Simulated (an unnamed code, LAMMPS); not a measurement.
**What do other settings change for 47In2O3-53ZnO (mol %) with crystalline order left by the classical run (65 atoms)?**

Density of this cell: 6.36 g/cm³. The cell holds 65 atoms: 18 In, 10 Zn and 37 O. Its edges and angles: a = 9.530 Å, b = 9.530 Å, c = 9.530 Å, α = 90.0°, β = 90.0°, γ = 90.0°. 65 atoms (18 Sc, 10 Zn, 37 O) placed at random at 4.13 g/cm³, melted at 5000 K for 10 ps at fixed volume with the Morse and Coulomb pair potential with partial charges (Pedone, Malavasi, Menziani, Cormack and Segre, J. Phys. Chem. B 110, 11780 (2006)). Quenched from 5000 K to 300 K at 30 K/ps and fixed volume, held 10 ps at zero pressure, then minimised at fixed cell. Then Sc was replaced by In and the cell scaled by 1.027 (the potential has no terms for the new elements, so the cell is a start for a DFT relaxation).

Geometry: as built.

Reference run: Kohn-Sham DFT, PBE, PAW (set soft_2), plane waves (unnamed code), cutoff 420 eV, Γ point, fermi-dirac smearing of 0.025 eV.

- r.m.s. force component: 0.2962 eV/Å
- pressure: 1.801 GPa
- gap (highest filled to lowest empty level): 0.6564 eV
- SCF cycles: 10
- time: 16 s on 4 threads of Arm Neoverse V2, shared host

**Question.** The same geometry is run again with each of these changes. How far do the results move, and how long does each run take?
- functional HSE06
- functional r2SCAN (500 eV)
- functional LDA
- functional PBE0
- functional PBEsol
- functional B3LYP

Each row is set against the plane-wave reference (Kohn-Sham DFT, PBE, PAW (set soft_2), plane waves; r.m.s. force component 0.296 eV/Å). Times are for 4 threads of Arm Neoverse V2, shared host. The reference's time includes grids, which some other runs skip.

| run | Δ force, r.m.s. (meV/Å) | share of r.m.s. force (%) | Δ pressure (GPa) | Δ gap (eV) | cycles | time | host memory (GiB) |
| --- | --- | --- | --- | --- | --- | --- | --- |
| reference | - | - | - | - | 10 | 16 s | 1.2 |
| functional HSE06 | 103 | 34.6 | -6.10 | 1.56 | 23 | 3.8 min | 2.6 |
| functional r2SCAN (500 eV) | 56.0 | 18.9 | -5.80 | 0.503 | 11 | 34 s | 2.4 |
| functional LDA | 117 | 39.5 | -10.5 | -0.111 | 12 | 13 s | 1.1 |
| functional PBE0 | 102 | 34.5 | -6.24 | 2.28 | 23 | 4.1 min | 2.7 |
| functional PBEsol | 57.7 | 19.5 | -5.67 | -0.0808 | 11 | 13 s | 1.2 |
| functional B3LYP | 67.2 | 22.7 | -1.57 | 1.88 | 21 | 3.2 min | 2.7 |

Among the changes of functional, dispersion, potentials or spin set against this reference, functional LDA moves the forces most, by 117 meV/Å r.m.s. (40 %). The gap changes by +1.56 eV with HSE06. 

[Hosts, paths, dates, database ids (printed as entryN), source tags and the programs' standing remarks are cut or masked in the printed files.]
